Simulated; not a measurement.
## Fe2B: which magnetic order is lowest

A self-consistent run ends on one state, which hangs on the start. Several orders of Fe2B are therefore started and their energies compared.

Main program and level: unnamed code; PBE; plane-wave spin-polarised DFT, collinear, default PAW files, self-consistent single point.

The experiments to compare with:

“Structural transformation and magnetic properties of (Fe0.7Co0.3)2B alloys doped with 5d elements: A combined first-principles and experimental study” (2021, arxiv:2104.13724) quotes from earlier work for Fe2B, tetragonal CuAl2-type (quoted from earlier experiment): moment (total moment per 3d atom) about 1.9 μB [rounded literature value quoted in introduction; per 3d atom, temperature not stated].

Report form: the programs' logs are mostly left out.

The database entry behind the starting cell differs from later determinations by our own check (0.1 to 0.3 % short, probably kX units), so it need not match the best structure at ambient conditions.

In doubt: warnings of the run leave room for a lower electronic state (step 4), so energies may not be the lowest and differences between runs may mislead.

**1. The starting structure**

It takes space group I4/mcm (No. 140, tetragonal). Conventional cell: a = 5.099 Å, b = 5.099 Å, c = 4.240 Å, α = 90.00°, β = 90.00°, γ = 90.00°. Fe has 4 B at 2.18 Å and 3 Fe at 2.41 to 2.43 Å nearest. B has 2 B at 2.12 Å and 8 Fe at 2.18 Å nearest. Farther neighbours are not listed.

**2. Start 1: ferro ++++**

The first start has every moment pointing the same way.

input.yaml

```yaml
crystal:
  lattice:
    - [-2.5495, 2.5495, 2.12]
    - [2.5495, -2.5495, 2.12]
    - [2.5495, 2.5495, -2.12]
  atoms:
    - { symbol: Fe, position: [0.167, 0.667, 0.834], spin: 2.8 }
    - { symbol: Fe, position: [0.333, 0.167, 0.5], spin: 2.8 }
    - { symbol: Fe, position: [0.833, 0.333, 0.166], spin: 2.8 }
    - { symbol: Fe, position: [0.667, 0.833, 0.5], spin: 2.8 }
    - { symbol: B, position: [0.75, 0.75, 0.0] }
    - { symbol: B, position: [0.25, 0.25, 0.0] }
magnetization:
  spin_polarized: true
kpoints:
  mp_grid: { grid: [12, 12, 12] }
hamiltonian:
  xc: pbe
scf:
  occupations: { method: fermi_dirac, width: 0.1 }
  lower_state_search: "off"
checkpoint:
  write: ground.run
  compress: false
  write_wavefunctions: false
  write_every: 100000
output:
  write_density: true
  write_potential: true
  elf: true
  volumetric_format: npy
```

Started as:

```sh
$ dft run input.yaml --threads 4 --pin off --max-ram 8192MiB --backend cpu --events-out ev --progress --plain --runs-dir out
```

It took 22 s on 4 threads of Arm Neoverse V2, shared host; peak memory 0.81 GiB; 86 s of CPU time.

Site moment by atom:

| atom | site moment (μB) |
| --- | --- |
| Fe1 | 1.92 |
| Fe2 | 1.92 |
| Fe3 | 1.92 |
| Fe4 | 1.92 |
| B5 | -0.12 |
| B6 | -0.12 |

The run ends ferromagnetic, with moments up to 1.92 μB.

Spin density in the ab plane of the conventional cell at fractional z = 0.000, with atoms of Fe within 0.2 Å of it.

Ten even steps from '_' (0.0 e/Å³) to '@' (4.2 e/Å³), each cell a mean:
```
________....________________
______::##**..______________
______::##++..________....__
________....________..**++..
____________________::##**..
______________________....__
____________________________
__::==::____________________
__==@@++____________________
__..==::________..--::______
________________==@@++______
________________::++::______
____________________________
```
Columns run along a (5.1 Å), rows up along b (5.1 Å), edges of the conventional cell, whose origin can differ from the input's. Atoms in or near the plane, at fractional coordinates: Fe at (0.67, 0.17), Fe at (0.17, 0.33), Fe at (0.33, 0.83), Fe at (0.83, 0.67).

Valence density in the ab plane of the conventional cell at fractional z = 0.000, with atoms of Fe within 0.2 Å of it. It is the smooth field of the valence electrons, not physical close to the nuclei.

Ten steps, logarithmic in the rise over the least value, from '_' (0 e/Å³) to '@' (29 e/Å³), each cell a mean:
```
____..==****--______________
____::**@@@@++..______....__
____::**@@%%++..____--++++::
..____--++++::____::**@@%%++
..______....______::**@@@@**
__________________..==****--
..::----..____..______......
::**%%##--..________________
--%%@@%%==..____::--::______
::**%%**--____::**##**--____
__::--::______--%%@@%%==____
______________--##%%##--..__
..______....__..--==--..____
```
Columns run along a (5.1 Å), rows up along b (5.1 Å), edges of the conventional cell, whose origin can differ from the input's. Atoms in or near the plane, at fractional coordinates: Fe at (0.67, 0.17), Fe at (0.17, 0.33), Fe at (0.33, 0.83), Fe at (0.83, 0.67).

ELF in the ab plane of the conventional cell at fractional z = 0.000, with atoms of Fe within 0.2 Å of it. It is the smooth field of the valence electrons, not physical close to the nuclei.

Ten even steps from '_' (0.18) to '@' (0.82), each cell a mean:
```
++--....==--......____..--++
--::__==%%%%--__....______::
__..__==%%%%--__..__..::::__
__..__..----..__..__==%%##--
__....______..--::__==@@%%--
....____..--==++--__..====..
......____--++++==::______..
..==##++....====--..........
..##@@##::__::..________..__
__==**==..______==**==______
..__..____..__..**@@##::__::
==::..__........++##++....==
++==::______..........__--++
```
Columns run along a (5.1 Å), rows up along b (5.1 Å), edges of the conventional cell, whose origin can differ from the input's. Atoms in or near the plane, at fractional coordinates: Fe at (0.67, 0.17), Fe at (0.17, 0.33), Fe at (0.33, 0.83), Fe at (0.83, 0.67).

**3. Start 2: antiferro +−+−**

Opposed moments come next; the k mesh has the same density, so that energies compare.

input.yaml, the sections that differ from step 2:

```yaml
crystal:
  lattice:
    - [-2.5495, 2.5495, 2.12]
    - [2.5495, -2.5495, 2.12]
    - [2.5495, 2.5495, -2.12]
  atoms:
    - { symbol: Fe, position: [0.167, 0.667, 0.834], spin: 2.8 }
    - { symbol: Fe, position: [0.333, 0.167, 0.5], spin: -2.8 }
    - { symbol: Fe, position: [0.833, 0.333, 0.166], spin: 2.8 }
    - { symbol: Fe, position: [0.667, 0.833, 0.5], spin: -2.8 }
    - { symbol: B, position: [0.75, 0.75, 0.0] }
    - { symbol: B, position: [0.25, 0.25, 0.0] }
# magnetization, kpoints, hamiltonian, scf, checkpoint: as in step 2
# output: removed
```

Run time: 42 s. Hardware: 4 threads; peak memory 1.2 GiB.

Site moment by atom:

| atom | site moment (μB) |
| --- | --- |
| Fe1 | 1.51 |
| Fe2 | -1.51 |
| Fe3 | 1.51 |
| Fe4 | -1.51 |
| B5 | 0.00 |
| B6 | 0.00 |

The run ends antiferromagnetic, with moments up to 1.51 μB, 98.7 meV an atom above the first run in free energy.

**4. Run 3 (antiferro ++−−)**

The density is converged from the given moments; the state reached depends on that start.

input.yaml, the sections that differ from step 3:

```yaml
crystal:
  lattice:
    - [-2.5495, 2.5495, 2.12]
    - [2.5495, -2.5495, 2.12]
    - [2.5495, 2.5495, -2.12]
  atoms:
    - { symbol: Fe, position: [0.167, 0.667, 0.834], spin: 2.8 }
    - { symbol: Fe, position: [0.333, 0.167, 0.5], spin: 2.8 }
    - { symbol: Fe, position: [0.833, 0.333, 0.166], spin: -2.8 }
    - { symbol: Fe, position: [0.667, 0.833, 0.5], spin: -2.8 }
    - { symbol: B, position: [0.75, 0.75, 0.0] }
    - { symbol: B, position: [0.25, 0.25, 0.0] }
# magnetization, kpoints, hamiltonian, scf, checkpoint: as in step 3
```

The job ended after 94 s (4 threads; peak memory 1.2 GiB).

Site moment by atom:

| atom | site moment (μB) |
| --- | --- |
| Fe1 | 0.929 |
| Fe2 | 0.929 |
| Fe3 | -0.929 |
| Fe4 | -0.929 |
| B5 | 0.000 |
| B6 | 0.000 |

The run ends antiferromagnetic, with moments up to 0.929 μB, 131 meV an atom above the first run in free energy.

**5. Start 4: antiferro q=(0,0,1/2) +−+−−+−+**

Wavevectors q are in fractions of the reciprocal vectors of the first cell as typed.

The cell is doubled to 12 atoms to hold this order.

input.yaml, the sections that differ from step 4:

```yaml
crystal:
  lattice:
    - [-2.5495, 2.5495, 2.12]
    - [2.5495, -2.5495, 2.12]
    - [5.099, 5.099, -4.24]
  atoms:
    - { symbol: Fe, position: [0.167, 0.667, 0.417], spin: 2.8 }
    - { symbol: Fe, position: [0.167, 0.667, 0.917], spin: -2.8 }
    - { symbol: Fe, position: [0.333, 0.167, 0.25], spin: 2.8 }
    - { symbol: Fe, position: [0.333, 0.167, 0.75], spin: -2.8 }
    - { symbol: Fe, position: [0.833, 0.333, 0.083], spin: -2.8 }
    - { symbol: Fe, position: [0.833, 0.333, 0.583], spin: 2.8 }
    - { symbol: Fe, position: [0.667, 0.833, 0.25], spin: -2.8 }
    - { symbol: Fe, position: [0.667, 0.833, 0.75], spin: 2.8 }
    - { symbol: B, position: [0.75, 0.75, 0.0] }
    - { symbol: B, position: [0.75, 0.75, 0.5] }
    - { symbol: B, position: [0.25, 0.25, 0.0] }
    - { symbol: B, position: [0.25, 0.25, 0.5] }
kpoints:
  mp_grid: { grid: [12, 12, 6] }
# magnetization, hamiltonian, scf, checkpoint: as in step 4
```

Wall time 2 min (4 threads); peak memory 2.7 GiB; 7.8 min of CPU time.

The run ends antiferromagnetic, with moments up to 1.62 μB; some typed moments fell under 0.15 μB, 109 meV an atom above the first run in free energy.

**6. Order 5, typed as antiferro q=(0,1/2,0) +−+−+−−+**

The cell is doubled to 12 atoms to hold this order.

This run holds the same structure in another cell (b 4.183 → 8.365 Å, c 8.365 → 4.183 Å).

input.yaml, the sections that differ from step 5:

```yaml
crystal:
  lattice:
    - [-2.5495, 2.5495, 2.12]
    - [5.099, -5.099, 4.24]
    - [2.5495, 2.5495, -2.12]
  atoms:
    - { symbol: Fe, position: [0.167, 0.3335, 0.834], spin: 2.8 }
    - { symbol: Fe, position: [0.167, 0.8335, 0.834], spin: -2.8 }
    - { symbol: Fe, position: [0.333, 0.0835, 0.5], spin: 2.8 }
    - { symbol: Fe, position: [0.333, 0.5835, 0.5], spin: -2.8 }
    - { symbol: Fe, position: [0.833, 0.1665, 0.166], spin: 2.8 }
    - { symbol: Fe, position: [0.833, 0.6665, 0.166], spin: -2.8 }
    - { symbol: Fe, position: [0.667, 0.4165, 0.5], spin: -2.8 }
    - { symbol: Fe, position: [0.667, 0.9165, 0.5], spin: 2.8 }
    - { symbol: B, position: [0.75, 0.375, 0.0] }
    - { symbol: B, position: [0.75, 0.875, 0.0] }
    - { symbol: B, position: [0.25, 0.125, 0.0] }
    - { symbol: B, position: [0.25, 0.625, 0.0] }
kpoints:
  mp_grid: { grid: [12, 6, 12] }
# magnetization, hamiltonian, scf, checkpoint: as in step 5
```

Run time: 3 min. Hardware: 4 threads; peak memory 2.7 GiB; 12 min of CPU time.

The run ends antiferromagnetic, with moments up to 1.78 μB, 84.8 meV an atom above the first run in free energy.

**7. Order 6, typed as antiferro q=(1/2,1/2,1/2) +−+−+−−+**

The cell is doubled to 12 atoms to hold this order.

This run holds the same structure in another cell (a 4.183 → 8.365 Å, b 8.365 → 4.240 Å, c 4.183 → 5.099 Å, α 104.9 → 90.0°, β 104.9 → 52.4°, γ 119.1 → 59.5°).

input.yaml, the sections that differ from step 6:

```yaml
crystal:
  lattice:
    - [-5.099, 5.099, 4.24]
    - [0.0, 0.0, 4.24]
    - [0.0, 5.099, 0.0]
  atoms:
    - { symbol: Fe, position: [0.333, 0.667, 0.834], spin: 2.8 }
    - { symbol: Fe, position: [0.833, 0.667, 0.834], spin: -2.8 }
    - { symbol: Fe, position: [0.833, 0.167, 0.5], spin: 2.8 }
    - { symbol: Fe, position: [0.333, 0.167, 0.5], spin: -2.8 }
    - { symbol: Fe, position: [0.167, 0.333, 0.166], spin: 2.8 }
    - { symbol: Fe, position: [0.667, 0.333, 0.166], spin: -2.8 }
    - { symbol: Fe, position: [0.667, 0.833, 0.5], spin: -2.8 }
    - { symbol: Fe, position: [0.167, 0.833, 0.5], spin: 2.8 }
    - { symbol: B, position: [0.0, 0.75, 0.0] }
    - { symbol: B, position: [0.5, 0.75, 0.0] }
    - { symbol: B, position: [0.0, 0.25, 0.0] }
    - { symbol: B, position: [0.5, 0.25, 0.0] }
kpoints:
  mp_grid: { grid: [6, 12, 12] }
# magnetization, hamiltonian, scf, checkpoint: as in step 6
```

Run time: 2.2 min. Hardware: 4 threads; peak memory 1.9 GiB.

The run ends antiferromagnetic, with moments up to 1.66 μB, 97.1 meV an atom above the first run in free energy.

**8. Energies of the orders**

Lowest of the starts tried; no proof of the ground state; «order kept» is no where a typed moment turned over or fell under 0.15 μB. Ranking, by row:

| typed order | final state | order kept | energy over the lowest (meV an atom) | energy (meV a magnetic atom) | largest moment (μB) | net moment (μB a cell) | atoms |
| --- | --- | --- | --- | --- | --- | --- | --- |
| ferro ++++ | ferromagnetic | yes | 0 | 0 | 1.922 | 7.49 | 6 |
| antiferro q=(0,1/2,0) +-+-+--+ | antiferromagnetic | yes | 84.78 | 127.2 | 1.785 | 0 | 12 |
| antiferro q=(1/2,1/2,1/2) +-+-+--+ | antiferromagnetic | yes | 97.12 | 145.7 | 1.657 | 0 | 12 |
| antiferro +-+- | antiferromagnetic | yes | 98.7 | 148.1 | 1.507 | 0 | 6 |
| antiferro q=(0,0,1/2) +-+--+-+ | antiferromagnetic | no | 109.2 | 163.7 | 1.622 | 0 | 12 |
| antiferro ++-- | antiferromagnetic | yes | 130.6 | 195.8 | 0.929 | 0 | 6 |

**9. Results**

| Property | Result |
| --- | --- |
| lowest state found | ferromagnetic (typed ferro ++++) |
| largest site moment in that state | 1.92 μB |
| net moment a cell in that state | 7.49 μB |
| next state | antiferromagnetic, 127 meV a magnetic atom higher |

Of the runs that finished, the ferromagnetic state from the start «ferro ++++» lies lowest, with moments up to 1.92 μB, 127 meV a magnetic atom below the next, an antiferromagnetic state. 1 of 6 starts lost or turned typed moments, so their energies belong to the state reached, not the one typed.

What this leaves open: Only free energies at a smearing of 0.1 eV are compared; with states at the Fermi level the differences shift at zero width. Only 6 distinct collinear end states were compared; further patterns, canted and longer-period orders are not in the ranking. Computed site moments are spin alone, inside a sphere; measured ones hold the orbital part as well. The cell is a database entry; whether it is the phase that this substance takes at low temperature was not checked, so the results belong to this structure alone. The program's own search for lower states was off in the run that this rests on.

Comparison with the measured values:

```
        quantity  measured            PBE
moment (Fe) (μB)       1.9  1.92 (+1.1 %)
```

Measured values from arxiv:2104.13724 (2021).

**Verdict.** The moment is off by +1.1 %. No cell relaxation is part of this session.

[Logs and program files are shortened in this print: banners, set-up blocks, solver, clock and traceback lines can be left out without a mark of their own.]

[Logs are printed without paths, hosts, clocks, repeated set-up lines and the standing remarks that a program may print on its own settings, such as how far it seeks lower states.]

[Hosts, paths, dates, database ids (printed as entryN), source tags and the programs' standing remarks are cut or masked in the printed files.]

[Where a cell is said to come from a database of computed structures, the database is the Materials Project.]
